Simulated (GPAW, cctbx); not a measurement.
## How far are the atoms of ZnSiP2 from free atoms?

Aim: compute the bonding part of the density of ZnSiP2, find which reflections carry it, and see how it biases an ordinary refinement.

**Measured cell.** a = 5.3986 Å, c = 10.4502 Å, by single crystal X-ray diffraction (“Solar energy conversion properties and defect physics of ZnSiP$_2$”, 2015, arxiv:1506.05371).

The structure was built from the chalcopyrite structure type, with a starting volume within about 10 % of a database entry's, and then relaxed; it need not be the stable form. All numbers below are calculated, apart from the measured values cited.

## 1. Relax the structure

The density hangs on the geometry, so cell and atoms are relaxed first, with the symmetry held. The cutoff is set higher than for the density because stress converges slowly with plane waves.

Settings: GPAW 26.7.0, PBE, 570 eV, 3×3×3 k-points, Fermi–Dirac width 0.05 eV, BFGS to 0.03 eV/Å.

```text
cell
1.0
     5.183075479    0.000000000    0.000000000
     0.000000000    5.183075479    0.000000000
    -2.591537739   -2.591537739    5.105329346
P Zn Si
4 2 2
Direct
0.625000000 0.130000000 0.750000000
0.125000000 0.620000000 0.750000000
0.380000000 0.375000000 0.250000000
0.870000000 0.875000000 0.250000000
0.000000000 0.000000000 0.000000000
0.250000000 0.750000000 0.500000000
0.500000000 0.500000000 0.000000000
0.750000000 0.250000000 0.500000000
```

```console
$ OMP_NUM_THREADS=1 mpirun -n 4 gpaw python run.py > gpaw.log
```

```text
BFGS:    0      -36.406226        1.454315
BFGS:    1      -36.516116        1.359762
BFGS:    2      -36.991602        0.734949
BFGS:    3      -37.088299        0.506613
...
BFGS:   11      -37.163333        0.048494
BFGS:   12      -37.164140        0.038696
BFGS:   13      -37.164633        0.016735
cell  5.4252 5.4252 6.5128  114.61 114.61 90.00
volume 154.905 A^3, largest force 0.002 eV/A, largest stress 0.14 GPa
```

The cell moved far, while the k-mesh and basis were chosen for the start, so the final shape may be somewhat biased.

After 13 steps the volume has changed by +12.9 % and the energy by -0.758 eV; the largest stress left is 0.14 GPa. It took 98 s on 4 cores of Arm Neoverse V2 (shared host), peak memory 1.1 GiB.

Relaxed structure: I-42d (no. 122), a = 5.4252 Å, b = 5.4252 Å, c = 10.5261 Å, α = 90.00°, β = 90.00°, γ = 90.00°.

```
atom  mult.       x    y    z
 Zn1      4       0  1/2  1/4
  P1      8  0.7328  1/4  1/8
 Si1      4     1/2    0  1/4
```

The relaxed a is +0.5 % from the measured value and c +0.7 %; the calculation has no thermal expansion or zero-point motion.

## 2. The all-electron density

X-rays see the whole electron density, so the PAW density is rebuilt with its core regions. Subtracting spherical free atoms from the same code cancels the cores and leaves the deformation density Δρ, the part due to bonding.

Settings: PBE, 450 eV, 4×4×4 k-points, Fermi–Dirac width 0.05 eV; primitive cell of 8 atoms.

```console
$ OMP_NUM_THREADS=1 mpirun -n 4 gpaw python run.py > gpaw.log
```

```text
|iter:   1|       0s |  -38.037536 | +0.51 |       |
|iter:   2|       1s |  -37.921255 | -1.22 | -1.03 |
|iter:   3|       2s |  -37.227126 | -1.33 | -1.07 |
...
|iter:   9|       7s |  -37.170183c| -5.90 | -4.21c|
|iter:  10|       8s |  -37.170183c| -7.40 | -4.74c|
|iter:  11|       9s |  -37.170183c| -8.34c| -5.51c|
```

```text
gpts.py:43: UserWarning: Initial realspace grid (27,27,32) inconsistent with symmetries.
gpts.py:43: UserWarning: Initial realspace grid (27,27,32) inconsistent with symmetries.
gpts.py:43: UserWarning: Initial realspace grid (27,27,32) inconsistent with symmetries.
gpts.py:43: UserWarning: Initial realspace grid (27,27,32) inconsistent with symmetries.
gpts.py:70: UserWarning: Using symmetrized grid: (32,32,32).
gpts.py:70: UserWarning: Using symmetrized grid: (32,32,32).
gpts.py:70: UserWarning: Using symmetrized grid: (32,32,32).
gpts.py:70: UserWarning: Using symmetrized grid: (32,32,32).
grid (64, 64, 64)  electrons 148.000  moved by bonding 2.026 e
deformation density beyond 0.5 A of the nuclei: max 0.204, min -0.112 e/A^3
atom        x       y       z   Voronoi charge  moment
Zn1    0.2500  0.7500  0.5000      0.214       0.00
Zn2    0.0000  0.0000  0.0000      0.214       0.00
P 3    0.8578  0.3750  0.2500     -0.177       0.00
P 4    0.3922  0.8750  0.2500     -0.177       0.00
P 5    0.1250  0.1422  0.7500     -0.177       0.00
P 6    0.6250  0.6078  0.7500     -0.177       0.00
Si7    0.7500  0.2500  0.5000      0.140       0.00
Si8    0.5000  0.5000  0.0000      0.140       0.00
mean inner potential of superposed free atoms 13.968 V
total magnetic moment 0.000 muB
```

Deformation density in a plane through the shortest contact of the P atom at the origin, in 0.01 e/Å³ (clipped at ±99); x from -1.6 to 3.9 Å, y from 2.4 down to -2.4 Å:

```text
  3  -5   .  -5  -9  -6  -3  -2  -1  -1  -1  -1  -1  -1  -1  -1
  9   .   .   . -10  -6  -3  -2  -2  -2  -1  -1  -1  -1  -1  -1
  4  -6  -2   3   2   0  -1  -2  -2  -2  -2  -2  -1  -1  -2  -1
 -1  -2   7  17  15   6   1   0  -2  -4  -5  -4  -2  -1  -2  -2
 -1   0   8  16  13   2   0   3   1  -6 -10  -7  -3  -2  -2  -2
 -2  -2  -1  -1   .  -6   0  12  11  -2  -5   .  -6  -6  -4  -2
 -2  -3  -6  -8   .   .   6  19  17   4   .   .  -7 -10  -5  -3
 -1  -1  -1   0   .  -7  -1  10   9  -2  -4   .  -3  -5  -3  -2
 -1   0   2   4   0  -6  -4   0   0  -3   1  11  13   6   1   0
 -1   0   1   1   0  -2  -3  -2  -2   0   7  17  19   9   3   2
 -1  -1  -1   0  -1  -1  -2  -2  -1   0   3   7   6  -1   1   7
 -1  -1  -1  -1  -1  -1  -1  -1  -1  -1  -2  -6   .   .   3  13
 -1  -1  -1  -1  -1  -1  -1  -1  -1  -1  -1  -3   .   .   1  10
```

Atoms in or within 0.15 Å of the plane: P (0.0, 0.0), P (3.0, -2.1), Si (2.3, 0.0), Si (-0.9, 2.1) Å. Dots mark points within about 0.45 Å of a nucleus; large values next to them are atomic features.

P gains most (-0.18 e) and Zn loses most (+0.21 e), as electronegativity suggests. Such charges fall far short of formal ones, since overlapping free atoms already put density on their neighbours. Along the shortest contact from the P atom at the map's origin, P–Si at 2.27 Å, Δρ is +0.20 e/Å³ at the midpoint: a bond charge, the mark of covalency. At the midpoints of other shortest contacts it is +0.11 (Zn–P, 2.38 Å) e/Å³. Point values carry grid noise of about 0.01 e/Å³. The run needed 11 iterations, 15 s.

## 3. From the density to structure factors

The Fourier components of Δρ, added to those of the free atoms, give the static X-ray structure factors; the Mott–Bethe relation turns them into the Fourier components V of the potential that fast electrons feel.

```text
static structure factors of the conventional cell: F in electrons, V (Mott-Bethe) in volts
   h  k  l      d  |F| table  |F| free   |F| DFT   change   |V| free  |V| DFT  change %
   1  0  1  4.8224    38.999    38.990    38.726   -0.264     0.074    0.017    -76.9
   1  1  2  3.1001   170.431   170.552   171.471    0.919     6.074    5.916     -2.6
   1  0  3  2.9462    47.457    47.302    47.267   -0.035     0.569    0.574      0.8
   2  0  0  2.7126    54.717    54.420    53.472   -0.947     0.324    0.428     31.8
   0  0  4  2.6315    53.542    53.204    52.339   -0.865     0.286    0.375     30.9
   2  0  2  2.4112     0.948     0.950     0.950   -0.000     0.039    0.039      0.1
   2  1  1  2.3642    45.897    45.617    45.381   -0.236     0.672    0.682      1.6
   2  1  3  1.9956    35.399    35.028    34.763   -0.265     0.397    0.409      3.0
   1  0  5  1.9626    42.251    41.875    41.601   -0.274     0.562    0.577      2.8
   2  2  0  1.9181   194.855   194.406   193.569   -0.837     5.377    5.423      0.8
   2  0  4  1.8888   194.419   193.957   193.163   -0.794     5.312    5.354      0.8
   3  0  1  1.7823    47.931    47.554    47.444   -0.110     0.791    0.796      0.7
   3  1  0  1.7156     1.616     1.617     1.612   -0.005     0.051    0.051      0.4
   3  1  2  1.6311   132.354   131.863   130.733   -1.129     3.142    3.188      1.5
```

The largest X-ray change is -1.13 e on 312, 0.9 % of |F|. For electrons V goes as (Z − F)/g², so a change of F counts against Z − F, which is small at low angle and wherever the atoms' terms cancel: |V| of 200 moves by +31.8 % (0.32 to 0.43 V) against -1.7 % in |F|. The last three rows still change by up to 1.13 e; the table stops while the angles are still low. The tabulated Hartree–Fock atoms differ from the free DFT atoms by up to 0.49 e, so the choice of reference atom matters too.

## 4. The functional ladder

The same geometry is run with other functionals, to see whether the bonding signal is larger than the spread between approximations. Free atoms are LDA for LDA and PBE otherwise; meta-GGAs and hybrids keep PBE cores. Any other changed setting is in the row's label.

```
                 run  ΔF 200 (e)  ΔF 112 (e)  ΔF 004 (e)  q(P) (e)  moved (e)   time
                 PBE      -0.947      +0.919      -0.865    -0.177      2.026   15 s
                 LDA      -0.906      +0.857      -0.838    -0.165      1.963   14 s
                RPBE      -0.962      +0.942      -0.868    -0.187      2.089   15 s
              r2SCAN      -0.921      +0.932      -0.825    -0.194      2.175   31 s
          PBE 300 eV      -0.958      +0.911      -0.876    -0.181      2.038   13 s
          PBE 650 eV      -0.947      +0.918      -0.865    -0.178      2.023   30 s
           PBE 2×2×2      -1.004      +0.951      -0.854    -0.183      2.076  8.9 s
PBE 150 eV (unsound)      -0.973      +0.885      -0.891    -0.182      1.959  5.6 s
```

At the base's settings ΔF(200) spans -0.962 to -0.906 e, a spread of 6 % of the PBE value; over the three listed reflections the spread is at most 9 %, so sign and size hold across the functionals. The run marked unsound (cutoff far too low) misses ΔF(200) by 0.026 e. Times are from shared hosts.

## 5. What a spherical-atom refinement makes of it

Routine crystallography fits spherical atoms. To see the bias, intensities are simulated from tabulated atoms plus the DFT change ΔF, so that bonding alone can misfit (9732 reflections of the full sphere, merged to the counts below, to 0.4 Å, 1.5 % proportional noise plus counting noise, assumed isotropic U as listed, Δρ smeared by the mean U) and refined with cctbx over different ranges.

```csv
range,data,R1,GooF,U Zn1 (true 0.004),U P1 (true 0.005),U Si1 (true 0.0051),largest shift (Å),"Δρ max, min (e/Å³)"
all data,1270,0.0072,0.99,0.0040,0.0050,0.0051,0.0001,"0.20, -0.21"
"low resolution, d > 0.84",138,0.0052,1.18,0.0039,0.0049,0.0050,0.0002,"0.10, -0.09"
"high order, d < 0.75",1073,0.0082,0.96,0.0040,0.0050,0.0051,0.0001,"0.14, -0.16"
"occupancies free, d > 0.7",240,0.0051,1.09,0.0039,0.0048,0.0050,0.0002,"0.11, -0.09"
```

With all data GooF is 0.99, so at this noise the bonding hardly shows; the top residual peak, near noise level, lies 1.06 Å from P and 1.35 Å from Zn, between them. No U is off by more than 3 s.u. at low resolution. With Zn1 held at 1 and the scale free, the other occupancies refine to P1 0.997(0.002) and Si1 0.997(0.002), within three s.u. of full.

## 6. Answer

Bonding moves 2.03 e in the primitive cell of ZnSiP2 and changes the structure factors of the conventional cell in the table above by at most 1.13 e (312, 0.9 %), and among reflections above 2 % of the strongest by up to 1.7 % (200). The shortest bond, P–Si, has Δρ = +0.20 e/Å³ at its midpoint, a covalent bond charge. At the base's settings ΔF(200) spans -0.962 to -0.906 e, a spread of 6 % of the PBE value; over the three listed reflections the spread is at most 9 %, so sign and size hold across the functionals. With all data GooF is 0.99, so at this noise the bonding hardly shows. Limits: static density, frozen cores, no spin–orbit coupling.

[Outputs are excerpts: Python notices, other lines and further rows are left out; steps that failed or that the build refused (PBEsol, TPSS) are not shown.]

[Logs are printed without paths, hosts, clocks, repeated set-up lines and the standing remarks that a program may print on its own settings, such as how far it seeks lower states.]
